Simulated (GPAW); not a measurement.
Consider LiPd (P-6m2).

```cif
data_structure
_symmetry_space_group_name_H-M 'P 1'
_symmetry_Int_Tables_number 1
_cell_length_a 2.7673
_cell_length_b 2.7673
_cell_length_c 4.1306
_cell_angle_alpha 90.000
_cell_angle_beta 90.000
_cell_angle_gamma 120.000
_cell_volume 27.39
loop_
_atom_site_label
_atom_site_type_symbol
_atom_site_fract_x
_atom_site_fract_y
_atom_site_fract_z
_atom_site_occupancy
Pd1 Pd 0.33333 0.66667 0.50000 1
Li2 Li 0.00000 0.00000 0.00000 1
```

Absorber: atom 2, with 6 Pd at 2.61 Å and 6 Li at 2.77 Å (anticuboctahedral, as in hcp, site symmetry -6m2). Method: GPAW, LDA, excited-electron core hole (neutral cell), 16-atom cell with 6.3 Å between holes, 4×4×4 k points, dipole transitions, Gaussian full width 0.9 eV up to 4 eV, rising linearly to 3.5 eV at 25 eV.

Question: What does the Li K edge look like?

Main maxima up to 24 eV above the zero (height): 1.2 eV (1.33), 3.8 eV (0.80), 10.6 eV (1.68) and 18.6 eV (0.66). A K edge sees empty p states on the absorber. The total-energy difference is 56.35 eV. One term is added: -3.34 eV, since the hole is spin-paired here and a spin-polarised one costs that much less in the free atom (computed apart). The photon energy is then 53.01 eV. The tabulated edge of the element is 54.7 eV. The functional leaves an error in such absolute values: in the free atom LDA prices this hole 1.0 eV below PBE (computed apart), and PBE is itself good to a few eV.

The Li K spectrum (energy from the lowest empty level; intensity scaled to a mean of 1 over the first 20 eV; polarised curves are means over the symmetry-equivalent atoms):

```csv
E (eV),isotropic,ε ⊥ c,ε ∥ c
-2.00,0.00,0.00,0.00
-1.25,0.00,0.00,0.00
-0.50,0.08,0.10,0.05
0.25,0.78,0.95,0.44
1.00,1.32,1.62,0.71
1.75,1.25,1.36,1.01
2.50,0.86,0.82,0.95
3.25,0.64,0.59,0.76
4.00,0.78,0.82,0.71
4.75,0.54,0.61,0.39
5.50,0.89,1.00,0.67
6.25,1.28,1.38,1.10
7.00,1.31,1.34,1.26
7.75,1.32,1.34,1.29
8.50,1.36,1.31,1.46
9.25,1.48,1.34,1.77
10.00,1.62,1.55,1.76
10.75,1.68,1.71,1.61
11.50,1.48,1.47,1.50
12.25,1.12,1.00,1.38
13.00,0.90,0.75,1.19
13.75,0.82,0.75,0.97
14.50,0.81,0.80,0.82
15.25,0.75,0.74,0.76
16.00,0.66,0.63,0.71
16.75,0.61,0.62,0.61
17.50,0.63,0.69,0.51
18.25,0.65,0.74,0.48
19.00,0.65,0.74,0.49
19.75,0.62,0.69,0.49
20.50,0.58,0.63,0.48
21.25,0.53,0.57,0.45
22.00,0.49,0.53,0.43
22.75,0.47,0.49,0.42
23.50,0.46,0.47,0.43
24.25,0.45,0.45,0.46
25.00,0.47,0.44,0.53
25.75,0.49,0.44,0.59
26.50,0.51,0.44,0.64
27.25,0.52,0.45,0.65
28.00,0.53,0.47,0.65
28.75,0.55,0.50,0.65
29.50,0.58,0.53,0.68
30.25,0.61,0.57,0.70
31.00,0.63,0.60,0.69
31.75,0.63,0.62,0.65
```

The holes are only 6.3 Å apart, so the shape is probably not converged with cell size; no larger cell was run here. The mesh is coarse (0.29 Å⁻¹ between points), so small maxima may be mesh ripples. The structure is a published determination, not relaxed.

What the underlying runs cost (GPAW, LDA, LiPd, cutoff 500 eV), all on 2 MPI ranks of Arm Neoverse V1, shared host:

| run | atoms | k-mesh | spectrum's k-mesh | empty bands | core hole | wall time |
| --- | --- | --- | --- | --- | --- | --- |
| SCF | 2 | 10×10×6 | – | – | – | 10 s |
| core-level spectrum | 16 | 3×3×3 | 4×4×4 | 173 | XCH | 9.4 min |

[Banner, clock and machine lines of the logs are left out without a mark of their own.]

[Logs are printed without paths, hosts, clocks, repeated set-up lines and the standing remarks that a program may print on its own settings, such as how far it seeks lower states.]

[Hosts, paths, dates, database ids (printed as entryN), source tags and the programs' standing remarks are cut or masked in the printed files.]

[Lists of maxima count a maximum above −3 eV only where it reaches 4 % of the highest in the window and stands out from its surroundings by 2 % of it (1.5 % where it reaches 55 %); shoulders and weaker maxima are passed over, and of the rest the first, up to two pre-edge ones and the few strongest are named.]
